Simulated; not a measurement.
**Charge state −1 of Zn_Al in AlN (P6_3mc)**

Wanted: the geometry of Zn_Al at charge −1 in AlN (P6_3mc), and the states that it brings. We take a cell of 72 host atoms with 1 Al taken out and 1 Zn put in.

Calculated with an electronic-structure code; plane-wave PAW DFT, r2SCAN; relaxation and single points of a defect supercell at fixed charge in a uniform background.

## Step 1: The structure

The cell holds 72 atoms: 35 Al, 36 N and 1 Zn. Cell: a = 9.320 Å, b = 9.320 Å, c = 9.956 Å, α = 90.0°, β = 90.0°, γ = 120.0°. It derives from AlN (space group P6_3mc). Nearest the centre at fractional (0.444, 0.556, 0.500): Zn34 at 0.00 Å, N11 at 1.89 Å, N43 at 1.89 Å, N35 at 1.89 Å, N40 at 1.90 Å, Al9 at 3.07 Å, Al13 at 3.07 Å, Al41 at 3.07 Å. The cell carries charge −1.

Structure file:

```xyz
72
Lattice="9.3196 0.0000 0.0000 -4.6598 8.0710 0.0000 0.0000 0.0000 9.9565" Properties=species:S:1:pos:R:3 pbc="T T T"
Al    1.5533    0.8968    2.4852
Al    0.0000    1.7936    4.9743
N     1.5533    0.8968    4.3848
N     0.0000    1.7936    1.8957
Al    1.5533    0.8968    7.4634
Al    0.0000    1.7936    9.9525
N     1.5533    0.8968    9.3631
N     0.0000    1.7936    6.8739
Al    0.0000    3.5871    2.4852
Al   -1.5533    4.4839    4.9743
N     0.0000    3.5871    4.3848
N    -1.5533    4.4839    1.8957
Al    0.0000    3.5871    7.4634
Al   -1.5533    4.4839    9.9525
N     0.0000    3.5871    9.3631
N    -1.5533    4.4839    6.8739
Al   -1.5533    6.2774    2.4852
Al   -3.1065    7.1742    4.9743
N    -1.5533    6.2774    4.3848
N    -3.1065    7.1742    1.8957
Al   -1.5533    6.2774    7.4634
Al   -3.1065    7.1742    9.9525
N    -1.5533    6.2774    9.3631
N    -3.1065    7.1742    6.8739
Al    4.6598    0.8968    2.4852
Al    3.1065    1.7936    4.9743
N     4.6598    0.8968    4.3848
N     3.1065    1.7936    1.8957
Al    4.6598    0.8968    7.4634
Al    3.1065    1.7936    9.9525
N     4.6598    0.8968    9.3631
N     3.1065    1.7936    6.8739
Al    3.1065    3.5871    2.4852
Zn    1.5533    4.4839    4.9743
N     3.1065    3.5871    4.3848
N     1.5533    4.4839    1.8957
Al    3.1065    3.5871    7.4634
Al    1.5533    4.4839    9.9525
N     3.1065    3.5871    9.3631
N     1.5533    4.4839    6.8739
Al    1.5533    6.2774    2.4852
Al    0.0000    7.1742    4.9743
N     1.5533    6.2774    4.3848
N     0.0000    7.1742    1.8957
Al    1.5533    6.2774    7.4634
Al    0.0000    7.1742    9.9525
N     1.5533    6.2774    9.3631
N     0.0000    7.1742    6.8739
Al    7.7663    0.8968    2.4852
Al    6.2130    1.7936    4.9743
N     7.7663    0.8968    4.3848
N     6.2130    1.7936    1.8957
Al    7.7663    0.8968    7.4634
Al    6.2130    1.7936    9.9525
N     7.7663    0.8968    9.3631
N     6.2130    1.7936    6.8739
Al    6.2130    3.5871    2.4852
Al    4.6598    4.4839    4.9743
N     6.2130    3.5871    4.3848
N     4.6598    4.4839    1.8957
Al    6.2130    3.5871    7.4634
Al    4.6598    4.4839    9.9525
N     6.2130    3.5871    9.3631
N     4.6598    4.4839    6.8739
Al    4.6598    6.2774    2.4852
Al    3.1065    7.1742    4.9743
N     4.6598    6.2774    4.3848
N     3.1065    7.1742    1.8957
Al    4.6598    6.2774    7.4634
Al    3.1065    7.1742    9.9525
N     4.6598    6.2774    9.3631
N     3.1065    7.1742    6.8739
```

The host's dielectric constants go in as inputs: (4.49, 4.49, 4.72) for the electrons alone, (8.15, 8.15, 9.65) with the ions, computed on the host (DFPT, PBEsol, on the r2SCAN cell), and a cell off the functional's own equilibrium shifts the ionic part.

The cell's shortest repeat is 9.3 Å.

## Step 2: Relaxing the atoms, r2SCAN

Each atom starts 0.05 Å or so off its site in a random direction: a symmetric start keeps its symmetry, and would miss off-centre moves and Jahn–Teller distortions. Forces are taken at one point at (¼, ¼, ¼). The cell holds 1 electron more than the neutral one, with a uniform background that keeps it neutral on the whole.

Input file qm1.relax/input.yaml:

```yaml
crystal:
  lattice:
    - [3.10652185, 3.0e-08, 0.0]
    - [-1.55326095, 2.69032682, 0.0]
    - [0.0, 0.0, 4.97823886]
  atoms:
    - { symbol: Al, position: [0.66666667, 0.33333333, 0.49920333] }
    - { symbol: Al, position: [0.33333333, 0.66666667, 0.99920333] }
    - { symbol: "N", position: [0.66666667, 0.33333333, 0.88079667] }
    - { symbol: "N", position: [0.33333333, 0.66666667, 0.38079667] }
  supercell: [3, 3, 2]
  defects: [{ substitution: { at: 33, symbol: Zn } }]
total_charge: -1
basis:
  ecutwfc: 500
  xc_grid: 2
hamiltonian:
  xc: r2scan
  pseudopotentials: { kind: paw, paw: { folder: soft_1 } }
kpoints:
  mp_grid: { grid: [1, 1, 1], shift: [0.25, 0.25, 0.25] }
scf:
  occupations: { method: fixed }
  max_iter: 100
output:
  forces: true
  charged_corrections: { epsilon: [4.49, 4.49, 4.72], static_epsilon: [8.15, 8.15, 9.65] }
relax:
  f_tol: 0.02
  max_steps: 80
  random_displacement: { amplitude: 0.05, seed: 8897 }
checkpoint:
  write: "../qm1.relax.run"
  compress: false
  write_wavefunctions: true
  write_every: 100000
```

On the command line:

```console
dft run input.yaml --threads 4 --pin off --max-ram 7536MiB --backend cpu --events-out ev --progress --plain --runs-dir out
```

Numbers of over 12 decimals in the logs are rounded to 6 here.

The program printed:

```text
[... repeated set-up lines and file paths are left out, and long positions are rounded to six places ...]
Engine: dft, aarch64-unknown-linux-gnu
Pseudopotentials: kind: paw
Pseudopotential: Al, paw, valence charge 3, recommended cutoff 500 eV (meta_gga), soft_1/Al.paw
Pseudopotential: N, paw, valence charge 5, recommended cutoff 500 eV (meta_gga), soft_1/N.paw
Pseudopotential: Zn, paw, valence charge 12, recommended cutoff 500 eV (meta_gga), soft_1/Zn.paw
Functional definition: r2SCAN
  parameter k0 = 0.174
  parameter k1 = 0.065
  parameter a1 = 4.9479
  exchange = r2scan_x(k0 = k0, k1 = k1, a1 = a1)
  correlation = r2scan_c
Crystal: 72 atoms, lattice volume = 748.907 Å³
Basis set: ecut = 500 eV, 18913 PW (Γ), exchange–correlation on 144×144×150 points (8 copies of the dense FFT grid, shifted against one another)
Bands: 221, of which v1, the nominal top of the filled ones, is band 149 counted from 1 (148 counted from 0)
Symmetry: 1 space group operations
k-points: 1
Non-local potential: Al, projectors of the file, l = 0: 2, l = 1: 2, l = 2: 1
Non-local potential: N, projectors of the file, l = 0: 2, l = 1: 2, l = 2: 1
Non-local potential: Zn, projectors of the file, l = 0: 2, l = 1: 2, l = 2: 3, l = 3: 1
PAW form: soft (Blöchl's): semilocal exchange-correlation on the pseudo side does not see the compensation charge
PAW frozen core: Al, regenerated for the run's functional (the file was generated under x = pbe(κ = 0.804, μ = 0.219515), c = pbe(β = 0.066725))
PAW frozen core: N, regenerated for the run's functional (the file was generated under x = pbe(κ = 0.804, μ = 0.219515), c = pbe(β = 0.066725))
PAW frozen core: Zn, regenerated for the run's functional (the file was generated under x = pbe(κ = 0.804, μ = 0.219515), c = pbe(β = 0.066725))
PAW one-centre angular grid: Al, 302 points (default); XC on 160 Gauss nodes
PAW one-centre angular grid: N, 302 points (default); XC on 160 Gauss nodes
PAW one-centre angular grid: Zn, 590 points (default); XC on 160 Gauss nodes
Initial density: superposition of atomic densities (chi_scale 0.1, normalization cell, long waves kept (reshape's long-wave potential 0.27 eV rms))
Initial wavefunctions: pseudopotential atomic-orbital guess
Functional: x = r2scan, c = r2scan; τ floored in thin density (d = 2e-4 eV/Å³)
SCF iter   1: F=—  HF=-36231.113461 eV  |F-HF|=—  |Δ(HF+E_count)|=         —  Δρ=1.32e-1  dr2=1.61e2  dr2_τ=1.88e1  ethr=3.10e-3  ⟨swp⟩=5.0  Hψ=713  notcnv=0  defer=67
preconditioner: auto → Resta (q_TF=auto, 2.340 Å⁻¹)  ε∞=3.3  [insulator: Δε(μ)=6.499 eV  Ē_g=15.285 eV  n_scr=162 (ndim 8)  ℏωp=23.4 eV  f_vac=0.000  ε∞_Penn≈3.3]
SCF iter   2: F=—  HF=-36192.568619 eV  |F-HF|=—  |Δ(HF+E_count)|=    3.85e1  Δρ=4.65e-2  dr2=1.14e1  dr2_τ=3.46e0  ethr=3.10e-3  ⟨swp⟩=4.0  Hψ=489  notcnv=0  defer=67
SCF iter   3: F=—  HF=-36196.154902 eV  |F-HF|=—  |Δ(HF+E_count)|=    3.59e0  Δρ=2.40e-2  dr2=2.91e0  dr2_τ=1.48e-1  ethr=3.10e-3  ⟨swp⟩=3.0  Hψ=343  notcnv=0  defer=66
SCF iter   4: F=—  HF=-36196.709097 eV  |F-HF|=—  |Δ(HF+E_count)|=   5.54e-1  Δρ=1.29e-2  dr2=6.48e-1  dr2_τ=6.88e-3  ethr=9.75e-4  ⟨swp⟩=3.0  Hψ=246  notcnv=0  defer=69
SCF iter   5: F=—  HF=-36196.434461 eV  |F-HF|=—  |Δ(HF+E_count)|=   2.75e-1  Δρ=1.76e-3  dr2=1.47e-2  dr2_τ=1.71e-3  ethr=2.17e-4  ⟨swp⟩=2.0  Hψ=335  notcnv=0  defer=70
SCF iter   6: F=—  HF=-36196.434626 eV  |F-HF|=—  |Δ(HF+E_count)|=   1.64e-4  Δρ=6.14e-4  dr2=2.78e-3  dr2_τ=2.00e-4  ethr=4.93e-6  ⟨swp⟩=2.0  Hψ=273  notcnv=0  defer=70
SCF iter   7: F=—  HF=-36196.433967 eV  |F-HF|=—  |Δ(HF+E_count)|=   6.59e-4  Δρ=1.85e-4  dr2=2.51e-4  dr2_τ=2.42e-5  ethr=9.33e-7  ⟨swp⟩=2.0  Hψ=272  notcnv=0  defer=70
SCF iter   8: F=—  HF=-36196.434002 eV  |F-HF|=—  |Δ(HF+E_count)|=   3.50e-5  Δρ=9.47e-5  dr2=4.52e-5  dr2_τ=1.36e-6  ethr=8.44e-8  ⟨swp⟩=2.0  Hψ=303  notcnv=0  defer=70
SCF iter   9: F=-36196.433993 eV  HF=-36196.433995 eV  |F-HF|=2.03e-6  |Δ(HF+E_count)|=   6.66e-6  Δρ=1.81e-5  dr2=2.20e-6  dr2_τ=2.35e-7  ethr=3.36e-9  ⟨swp⟩=5.0  Hψ=643  notcnv=0
SCF 1 converged in 9 iterations: F = -36196.433993 eV  dr2 = 2.20e-6
  greatest PAW one-centre occupation: 0.985 electrons in one spin orbital (limit 2), on the Zn atom at site 33 (counted from 0), in its partial waves of l = 2
relax step   1: F+E_penalty+E_count = -36196.43399334 eV  Δ(F+E_penalty+E_count) = +0.000e0 eV  max|allowed force component| = 3.649e0 eV/Å  Δτ_max = 0.0000 Å  (9 SCF iters, dr2 threshold 1.00e-5 eV, accepted)
[... the SCF cycles and remarks between the steps are left out from here to the last step ...]
relax step   2: F+E_penalty+E_count = -36198.65968991 eV  Δ(F+E_penalty+E_count) = -2.226e0 eV  max|allowed force component| = 1.672e0 eV/Å  Δτ_max = 0.0792 Å  (6 SCF iters, dr2 threshold 1.00e-4 eV, accepted)
relax step   3: F+E_penalty+E_count = -36199.56778670 eV  Δ(F+E_penalty+E_count) = -9.081e-1 eV  max|allowed force component| = 1.282e-1 eV/Å  Δτ_max = 0.0953 Å  (6 SCF iters, dr2 threshold 1.00e-4 eV, accepted)
relax step   4: F+E_penalty+E_count = -36199.57454672 eV  Δ(F+E_penalty+E_count) = -6.760e-3 eV  max|allowed force component| = 6.207e-2 eV/Å  Δτ_max = 0.0138 Å  (6 SCF iters, dr2 threshold 1.03e-6 eV, accepted)
SCF iter   1: F=—  HF=-36199.576294 eV  |F-HF|=—  |Δ(HF+E_count)|=         —  Δρ=2.20e-4  dr2=5.26e-4  dr2_τ=1.14e-3  ethr=1.49e-6  ⟨swp⟩=4.0  Hψ=430  notcnv=0  defer=70
SCF iter   2: F=—  HF=-36199.576204 eV  |F-HF|=—  |Δ(HF+E_count)|=   8.96e-5  Δρ=1.15e-4  dr2=1.39e-4  dr2_τ=2.45e-6  ethr=1.76e-7  ⟨swp⟩=3.0  Hψ=349  notcnv=0  defer=64
SCF iter   3: F=—  HF=-36199.576161 eV  |F-HF|=—  |Δ(HF+E_count)|=   4.29e-5  Δρ=4.62e-5  dr2=1.21e-5  dr2_τ=1.83e-6  ethr=4.66e-8  ⟨swp⟩=2.0  Hψ=273  notcnv=0  defer=64
SCF iter   4: F=—  HF=-36199.575665 eV  |F-HF|=—  |Δ(HF+E_count)|=   4.96e-4  Δρ=1.90e-5  dr2=1.85e-6  dr2_τ=4.86e-8  ethr=4.05e-9  ⟨swp⟩=2.0  Hψ=280  notcnv=0  defer=64
SCF iter   5: F=—  HF=-36199.575665 eV  |F-HF|=—  |Δ(HF+E_count)|=   6.50e-8  Δρ=7.81e-6  dr2=3.41e-7  dr2_τ=2.85e-8  ethr=6.21e-10  ⟨swp⟩=2.0  Hψ=270  notcnv=0  defer=64
SCF iter   6: F=-36199.575665 eV  HF=-36199.575665 eV  |F-HF|=6.33e-9  |Δ(HF+E_count)|=   5.33e-8  Δρ=1.62e-6  dr2=1.71e-8  dr2_τ=2.23e-9  ethr=3.36e-11  ⟨swp⟩=4.0  Hψ=626  notcnv=0
SCF 5 converged in 6 iterations: F = -36199.575665 eV  dr2 = 1.71e-8
relax step   5: F+E_penalty+E_count = -36199.57566501 eV  Δ(F+E_penalty+E_count) = -1.118e-3 eV  max|allowed force component| = 9.400e-3 eV/Å  Δτ_max = 0.0036 Å  (6 SCF iters, accepted)
NSCF: frozen V_eff on 1 k-points
the band table was solved once a step of the walk had ended and its energy, with any forces and stress, was formed, with the checks that follow a solve (1192 applications of the Hamiltonian). They found nothing against the state; [...]
iter 1 solved again at ethr=5.75e-12 eV; its pass at ethr=3.10e-3 eV (dr2=1.71e-8 eV) is discarded
SCF iter   1: F=—  HF=-36199.575665 eV  |F-HF|=—  |Δ(HF+E_count)|=         —  Δρ=1.62e-6  dr2=1.71e-8  dr2_τ=2.23e-9  ethr=5.75e-12  ⟨swp⟩=1.0  Hψ=617  notcnv=0
SCF iter   2: F=-36199.575665 eV  HF=-36199.575665 eV  |F-HF|=3.43e-9  |Δ(HF+E_count)|=   5.63e-9  Δρ=9.65e-7  dr2=6.03e-9  dr2_τ=2.09e-10  ethr=5.74e-12  ⟨swp⟩=3.0  Hψ=458  notcnv=0
SCF 6 converged in 2 iterations: F = -36199.575665 eV  dr2 = 6.03e-9
NSCF: frozen V_eff on 1 k-points
the band table was solved once a step of the walk had ended and its energy, with any forces and stress, was formed, with the checks that follow a solve (798 applications of the Hamiltonian). They found nothing against the state; [...]
SCF converged after 2 iterations
Free energy (F): -36199.575665 eV
Harris-Foulkes:  -36199.575665 eV  (|F-HF|=3.43e-9)
Internal energy: -36199.575665 eV  (E = F + TS)
E sigma→0 (E₀):  -36199.575665 eV
Fermi energy:    7.269703 eV
--- Per-component energies (eV) ---
  E_band       = 457.496780
  E_kinetic    = 5817.597770
  E_local      = -10063.044493  (includes V_loc(G=0)·N_el)
  E_nonlocal   = 2392.819943
  E_hartree    = 3840.743542
  E_xc         = -3511.519432
  E_vxc        = -4277.910747  (∫ρ·V_xc dr)
  E_paw        = -23222.999786  (= ΣΔE_a)
  E_vpaw       = -1321.784869  (= ΣTr[D̂ρ^β])
  E_aug_tail   = 0.000485  (compensation charges beyond the density's cutoff)
  E_vtau       = 228.331530  (kinetic-family band-sum trace: ∫τ·v_τ [+ j·A + Jᵃ·Aᵃ] dr)
  E_ewald      = -11449.822960
  E_core_change = -3.350733  (= ΣΔE_core)
  E_smearing   = -0.000000  (= −TS)
  E_closure    = -0.000000  (closes the sum)
  E_deformation_potential = -17.222695  (in the stress; not in F)
  Σ components = -36199.575665   (vs F -36199.575665, Δ=0.00e0)
--- Forces (eV/Å), atoms counted from 1 ---
  atom   1  Al    -0.00044022    -0.00226674    -0.00462738
  atom   2  Al    -0.00049289    -0.00377875    -0.00005642
  [... 6 atoms left out ...]
  atom   9  Al    -0.00090141     0.00052632    -0.00264945
  [... 1 atom left out ...]
  atom  11  N      0.00702088     0.00278997     0.00735083
  [... 1 atom left out ...]
  atom  13  Al    -0.00053771    -0.00273573    -0.00008823
  [... 20 atoms left out ...]
  atom  34  Zn    -0.00930398     0.00013638    -0.00331955
  atom  35  N      0.00157127     0.00120340     0.00016915
  [... 1 atom left out ...]
  atom  37  Al    -0.00065662    -0.00077122     0.00068772
  [... 2 atoms left out ...]
  atom  40  N      0.00084373     0.00243783     0.00450762
  atom  41  Al    -0.00111363     0.00075499    -0.00465745
  [... 1 atom left out ...]
  atom  43  N      0.00156375    -0.00198992     0.00328560
  [... 1 atom left out ...]
  atom  45  Al     0.00259809     0.00030788    -0.00141767
  [... 27 atoms left out ...]
  max |Σ_I F_I| component: 1.21e-2 eV/Å
--- Charged-cell corrections in eV (Makov–Payne, q = -1.000 e, ε = [8.150, 8.150, 9.650]) ---
  F (periodic)     = -36199.575665  (uncorrected; the corrections below are reported, never added to it)
  E_corr1          = +0.262777  (monopole, q²α_M/2ε̄L, of the cell on which ε is isotropic)
  F Makov-Payne    = -36199.312888  (F + E_corr1; no measured alignment; for a localised charge, not one spread in a band: unchecked)
  no potential alignment in this run, which stands beside a crystal: run the host's input off dft write-host-input, and read the two finished runs by dft place-levels (neither reads a slab, a wire or a sheet, whose cell leaves a vacuum)
--- Band table (eV) ---
  k-point 0: bands = ["-8.7416", "-8.4459", "-8.3724", "-8.2784", [... 213 left out ...] "17.8075", "17.8821", "17.9265", "17.9747"]
--- Relaxed structure (5 steps of the walk, 5 accepted, 0 SCFs on fresh bases) ---
  F+E_penalty+E_count = -36199.57566501 eV   max|allowed force component| = 9.400e-3 eV/Å
  atoms:
    - { symbol: Al, position: [0.221838, 0.111392, 0.250167] }
    - { symbol: Al, position: [0.110822, 0.223571, 0.499343] }
    [... 6 atoms left out ...]
    - { symbol: Al, position: [0.221527, 0.444333, 0.250430] }
    [... 1 atom left out ...]
    - { symbol: N, position: [0.208340, 0.437859, 0.436466] }
    [... 1 atom left out ...]
    - { symbol: Al, position: [0.222408, 0.444854, 0.750750] }
    [... 20 atoms left out ...]
    - { symbol: Zn, position: [0.443668, 0.555918, 0.501614] }
    - { symbol: N, position: [0.561124, 0.438377, 0.436490] }
    [... 1 atom left out ...]
    - { symbol: Al, position: [0.554643, 0.444836, 0.750697] }
    [... 2 atoms left out ...]
    - { symbol: N, position: [0.444021, 0.555425, 0.704759] }
    - { symbol: Al, position: [0.555154, 0.777947, 0.250447] }
    [... 1 atom left out ...]
    - { symbol: N, position: [0.561643, 0.791147, 0.436483] }
    [... 1 atom left out ...]
    - { symbol: Al, position: [0.554624, 0.777076, 0.750746] }
    [... 27 atoms left out ...]
```

Wall time 83 s (4 threads of Arm Neoverse V1, shared host); peak memory 1.6 GiB; 5.3 min of CPU time.

Relaxation path:

```csv
step,energy less that of the first step (eV),largest force component (eV/Å)
1,0.0000,3.6488
2,-2.2257,1.6719
3,-3.1338,0.1282
4,-3.1406,0.0621
5,-3.1417,0.0094
```

The atoms that moved most (Å, from the sites as typed, ahead of the random displacement, the mean shift of all atoms taken out):

```csv
atom,dx,dy,dz,length
N40,0.002,-0.001,0.141,0.141
N11,-0.093,-0.054,-0.041,0.115
N43,0.000,0.108,-0.041,0.115
N35,0.086,-0.049,-0.041,0.107
N47,-0.003,0.017,0.014,0.023
N15,-0.016,-0.006,0.014,0.023
Zn34,-0.004,0.003,0.018,0.019
N39,0.011,-0.006,0.014,0.019
```

The largest force component ends at 0.0094 eV/Å, within the tolerance of 0.02 eV/Å. The energy fell by 3.14 eV, counted from the randomly displaced start.

Neighbours of Zn34 at the end:

```csv
atom,distance (Å)
N35,2.004
N43,2.006
N11,2.007
N40,2.023
Al45,3.056
Al13,3.056
Al37,3.060
Al41,3.077
Al9,3.077
Al33,3.080
Al42,3.096
Al10,3.096
Al66,3.099
Al2,3.100
Al58,3.102
Al26,3.102
```

(Part 1 of 2 ends here.)

[Logs are printed without paths, hosts, clocks, repeated set-up lines and the standing remarks that a program may print on its own settings, such as how far it seeks lower states.]

[Hosts, paths, dates, database ids (printed as entryN), source tags and the programs' standing remarks are cut or masked in the printed files.]

[A defect's name tells the site on which it was built; relaxed atoms can leave that site.]

[For some hosts the program warned that the k-mesh of the response run may be too coarse for force constants and the static dielectric constant; such warnings are not shown here.]
